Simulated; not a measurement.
# MnSe2 (model structure) sheet: optical absorption

A sheet has no bulk dielectric constant, so the results for MnSe2 (model structure) are given per area. The structure is a model built here, which may or may not match a known phase.

Calculated with an electronic-structure code; DFT, PBE, plane-wave PAW, default files, scalar-relativistic, independent-particle optical response without local fields.

This is a report of a sequence of runs, with most program output left out.

### Step 1. Starting point

The cell holds 3 atoms: 2 Se and 1 Mn. Cell: a = 3.622 Å, b = 3.622 Å, c = 29.433 Å, α = 90.0°, β = 90.0°, γ = 60.0°. All S replaced by Se in a single layer of MnS2. Vacuum lies along c. The height across the vacuum is the one that the program set for its solve, not the one typed.

### Step 2. Relaxation

The structure was built or cut out here, so it is relaxed before any spectrum is computed.

This step: DFT, PBE, plane-wave PAW, default files, scalar-relativistic, relaxation.

Contents of input.yaml:

```yaml
crystal:
  lattice:
    - [3.62226785, 0.0, 0.0]
    - [1.81113393, 3.13697597, 0.0]
    - [0.0, 0.0, 18.61412791]
  atoms:
    - { symbol: Se, position: [0.0, 0.0, 0.57565133] }
    - { symbol: Se, position: [0.66666667, 0.66666667, 0.42434867] }
    - { symbol: Mn, position: [0.33333333, 0.33333333, 0.5], spin: 4.0 }
  periodic: [true, true, false]
magnetization:
  spin_polarized: true
kpoints:
  mp_grid: { grid: [9, 9, 1] }
scf:
  occupations: { method: fermi_dirac, width: 0.05 }
hamiltonian:
  xc: pbe
  pseudopotentials: { kind: paw }
output:
  forces: true
  stress: true
relax:
  f_tol: 0.02
  max_steps: 50
  cell: {}
```

On the command line:

```bash
$ dft run input.yaml --threads 4 --pin off --max-ram 8192MiB --backend cpu --events-out ev --progress --plain --runs-dir out
```

Wall time 31 s (4 threads of Intel Xeon Platinum 8175M at 2.50GHz (Skylake/Cascade Lake), shared host); peak memory 0.87 GiB; 1.7 min of CPU time.

With the open boundary the program solves in a cell lengthened to 29.4 Å along the normal; volumes below are of that cell.

Relaxation path:

```csv
step,energy less that of the first step (eV),largest force component (eV/Å),volume (Å³)
1,0.0000,0.3374,334.44
2,-0.0394,0.0684,325.25
3,-0.0604,0.0947,312.71
4,-0.0624,0.0230,304.71
5,-0.0637,0.0023,307.56
6*,-0.0629,0.0023,307.56
```

Relaxation steps marked * repeat the geometry before them on a plane-wave basis chosen anew for their cell, so energy and pressure can jump there.

Forces are held to the 12 operations that the run works with; a distortion that breaks them can't arise in this run.

```csv
cell as run,before,after,change
a (Å),3.622,3.474,-4.1 %
b (Å),3.622,3.474,-4.1 %
```

The atoms that moved most (Å, along periodic axes as changes of fractional coordinates times the final cell, across vacuum about the mean position):

```csv
atom,dx,dy,dz,length
Se1,0.000,0.000,0.031,0.031
Se2,0.000,0.000,-0.031,0.031
```

The relaxed structure:

```cif
data_structure
_symmetry_space_group_name_H-M 'P 1'
_symmetry_Int_Tables_number 1
_cell_length_a 3.4737
_cell_length_b 3.4737
_cell_length_c 29.4327
_cell_angle_alpha 90.000
_cell_angle_beta 90.000
_cell_angle_gamma 60.000
_cell_volume 307.56
loop_
_atom_site_label
_atom_site_type_symbol
_atom_site_fract_x
_atom_site_fract_y
_atom_site_fract_z
_atom_site_occupancy
Se1 Se 0.00000 0.00000 0.36510 1
Se2 Se 0.66667 0.66667 0.26733 1
Mn3 Mn 0.33333 0.33333 0.31621 1
```

The relaxation ends with a largest force component of 0.0023 eV/Å.

### Step 3. Ground state and bands

First the ground state: is it a metal or has it a gap?

This step: DFT, PBE, plane-wave PAW, default files, scalar-relativistic, ground state.

The cell differs from the one that the last finished run ended in (c 29.433 → 17.880 Å).

Contents of input.yaml:

```yaml
crystal:
  lattice:
    - [3.4736629149, -2.8e-09, 0.0]
    - [1.7368314598, 3.0082803271, 0.0]
    - [0.0, 0.0, 17.88]
  atoms:
    - { symbol: Se, position: [0.0, 0.0, 0.5804779033] }
    - { symbol: Se, position: [0.6666666667, 0.6666666667, 0.4195220967] }
    - { symbol: Mn, position: [0.3333333333, 0.3333333333, 0.5], spin: 4.0 }
magnetization:
  spin_polarized: true
kpoints:
  mp_grid: { grid: [9, 9, 1] }
  band_path:
    path:
      - [0.0, 0.0, 0.0]
      - [0.0, -0.5, 0.0]
      - [0.33333333, -0.33333333, 0.0]
      - [0.0, 0.0, 0.0]
    npoints: 20
scf:
  occupations: { method: fermi_dirac, width: 0.05 }
  n_extra_bands: 9
hamiltonian:
  xc: pbe
  pseudopotentials: { kind: paw }
output:
  forces: true
  stress: true
  populations: true
  write_bands: true
  write_density: true
  write_potential: true
  elf: true
  volumetric_format: npy
```

The job ended after 7.6 s (4 threads; peak memory 0.71 GiB).

This step gave:

```
free energy            : -14838.4340 eV
Fermi energy           : -0.05037 eV
magnetization          : 2.805 μB
absolute magnetization : 3.206 μB
site moments           : -0.06362, -0.06362, 2.795 μB
electrons              : 47
symmetry operations    : 12
gap on the path        : 0 eV
```

There are states at the Fermi level within the smearing, so the occupations stay smeared and the carriers get a Drude term.

Both spins together. Electronic bands along the path, in eV, zero at the Fermi level; # counts the bands kept:

```csv
point,#12,#13,#14,#15,#16,#17,#18,#19
Γ,0.10,0.10,0.28,0.28,0.33,0.33,0.66,1.99
halfway,-1.20,-1.19,-1.17,-0.42,0.10,0.48,1.06,1.20
M,-2.23,-1.97,-1.64,-1.62,-0.14,0.84,1.14,1.25
halfway,-2.32,-2.25,-1.82,-1.56,0.45,0.74,0.92,1.09
K,-2.48,-2.40,-1.64,-1.64,0.70,0.70,0.71,1.06
halfway,-1.56,-1.33,-1.22,-0.72,0.46,0.70,0.96,1.06
Γ,0.10,0.10,0.28,0.28,0.33,0.33,0.66,1.99
```

Spin density in the ca plane at fractional y = 0.000, with atoms of Se within 0.2 Å of it.

Ten even steps from '0' (-0.03 e/Å³) to '9' (0.12 e/Å³), each cell a mean:
```
22222222222222222111111002111122222222222222
22222222222222221111232111111122222222222222
22222222222222211111256421111222222222222222
22222222222222211111369632111222222222222222
22222222222222211111368521111222222222222222
22222222222222211111244211111122222222222222
22222222222222221111222101111122222222222222
22222222222222222111111003211122222222222222
```
Atoms in or near the plane, at fractional coordinates: Se at (0.58, 0.00).

ELF of down spins in the ca plane at fractional y = 0.000, with atoms of Se within 0.2 Å of it. It is the smooth field of the valence electrons, not physical close to the nuclei.

Ten even steps from '0' (0.00) to '9' (0.87), each cell a mean:
```
00000000000000000001115874699863100000000000
00000000000000012344313788898741000000000000
00000000000000146777621367764210000000000000
00000000000001368888720023210000000000000000
00000000000000257888720144431000000000000000
00000000000000124566522688887420000000000000
00000000000000001122214887899852000000000000
00000000000000000000015862499963100000000000
```
Atoms in or near the plane, at fractional coordinates: Se at (0.58, 0.00).

### Step 4. Spectrum

With the density converged, the vertical transitions are summed over the zone.

This step: DFT, PBE, plane-wave PAW, default files, scalar-relativistic, independent-particle optical response without local fields.

input.yaml, the sections that differ from step 3:

```yaml
kpoints:
  mp_grid: { grid: [12, 12, 1] }
scf:
  occupations: { method: fermi_dirac, width: 0.05 }
output:
  optics:
    e_range: [0, 15]
    de: 0.05
    sigma: 0.05
    drude_damping: 0.05
    nscf_kmesh: { grid: [21, 21, 1] }
    bands: { spectra_wanted_up_to: 15 }
# crystal, magnetization, hamiltonian: as in step 3
```

Wall time 63 s (4 threads); peak memory 2.1 GiB; 4 min of CPU time.

Numbers from this step:

| Property | Result |
| --- | --- |
| magnetization | 2.819 μB |
| absolute magnetization | 3.213 μB |
| site moments | -0.06224, -0.06224, 2.803 μB |
| strongest absorbance peak | 2.894 eV |
| peak absorbance | 14.99 % |
| bands summed | 71 |
| spectra valid up to | 22.25 eV |
| program's estimate of the k-sum error in Im epsilon | 0.38 % |
| electrons in the f-sum | 18.41 |

The absorbance of the free sheet, E ∥ x or y has structure finer than the step of the table below, so its rows give means over 0.5 eV, whole bins alone (the curve runs from 0.3 to 15 eV). Peaks (eV: height): 1.45: 12.1, 2.90: 15.0, 3.85: 11.4, 8.60: 11.5, 9.15: 12.2, 9.65: 14.6, 11.65: 11.5.

Absorbance of the free sheet, E ∥ x or y against photon energy; means over each step:

photon energy (eV), absorbance of the free sheet, E ∥ x or y (%) and a bar from the least value:
```
      1.0        5.8 #####
      1.5        9.9 ###################
      2.0        8.0 ############
      2.5        8.7 ###############
      3.0       13.1 ##############################
      3.5        9.6 ##################
      4.0        8.5 ##############
      4.5        7.0 #########
      5.0        6.1 ######
      5.5        4.4 
      6.0        4.9 ##
      6.5        6.0 ######
      7.0        8.2 #############
      7.5        7.2 ##########
      8.0        8.6 ##############
      8.5        9.3 #################
      9.0       10.9 ######################
      9.5       13.0 ##############################
     10.0       12.8 #############################
     10.5       11.8 ##########################
     11.0       10.3 ####################
     11.5       10.1 ####################
     12.0       10.1 ####################
     12.5        7.4 ##########
     13.0        6.6 ########
     13.5        6.7 ########
     14.0        6.3 ######
     14.5        5.7 #####
```

The Im polarisability per area, E ∥ x or y has structure finer than the step of the table below, so its rows give means over 0.5 eV, whole bins alone (the curve runs from 0.3 to 15 eV). Peaks (eV: height): 0.70: 15.2, 1.45: 15.0, 2.90: 9.61.

Table of Im polarisability per area, E ∥ x or y by photon energy; means over each step:

```csv
photon energy (eV),"Im polarisability per area, E ∥ x or y (Å)"
1.0,9.80
1.5,11.7
2.0,6.85
2.5,6.05
3.0,8.00
3.5,4.84
4.0,3.72
4.5,2.63
5.0,2.06
5.5,1.32
6.0,1.35
6.5,1.54
7.0,2.00
7.5,1.64
8.0,1.84
8.5,1.91
9.0,2.15
9.5,2.48
10.0,2.31
10.5,2.02
11.0,1.64
11.5,1.53
12.0,1.48
12.5,1.01
13.0,0.859
13.5,0.841
14.0,0.752
14.5,0.660
```

Table of Re polarisability per area, E ∥ x or y by photon energy:

photon energy (eV), Re polarisability per area, E ∥ x or y (Å) and a bar from the least value:
```
      0.5       -3.8 
      1.0        2.5 ##############################
      1.5        0.4 ####################
      2.0        0.2 ###################
      2.5        0.8 ######################
      3.0       -1.6 ##########
      3.5       -2.1 ########
      4.0       -2.4 #######
      4.5       -1.7 ##########
      5.0       -1.1 #############
      5.5       -1.0 #############
      6.0       -0.2 #################
      6.5        0.2 ###################
      7.0       -0.1 ##################
      7.5        0.0 ##################
      8.0        0.1 ###################
      8.5        0.6 #####################
      9.0        0.3 ###################
      9.5        0.0 ##################
     10.0       -0.7 ###############
     10.5       -1.1 #############
     11.0       -1.0 #############
     11.5       -0.9 ##############
     12.0       -1.2 ############
     12.5       -1.3 ############
     13.0       -1.1 #############
     13.5       -1.0 #############
     14.0       -1.0 #############
     14.5       -1.0 #############
     15.0       -0.9 ##############
```

### Step 5. What came out

| Quantity | Value |
| --- | --- |
| gap on the path | 0 eV |
| strongest absorbance peak | 2.89 eV |
| peak absorbance | 15.0 % |

In words: At this level (PBE, independent particles) the MnSe2 sheet is metallic or nearly so and absorbs 9.7 % of green light at normal incidence. In the base run the highest peak of the absorbance, the carriers’ rise at the lowest energies apart, is 15.0 % of normally incident light, at 2.89 eV (E ∥ x, up to 15 eV). The carriers' damping of 0.05 eV is typed, not computed; it shapes the response at the lowest energies. The magnetic state comes from one start and need not be the lowest. In the base run the cell is 17.9 Å high, and the in-plane polarisability is (ε − 1) times that height over 4π; a run in another cell uses its own height. The Fermi-Dirac width of 0.05 eV acts as an electron temperature of 580 K in the carriers' term.

[Logs are printed without paths, hosts, clocks, repeated set-up lines and the standing remarks that a program may print on its own settings, such as how far it seeks lower states.]

[Hosts, paths, dates, database ids (printed as entryN), source tags and the programs' standing remarks are cut or masked in the printed files.]
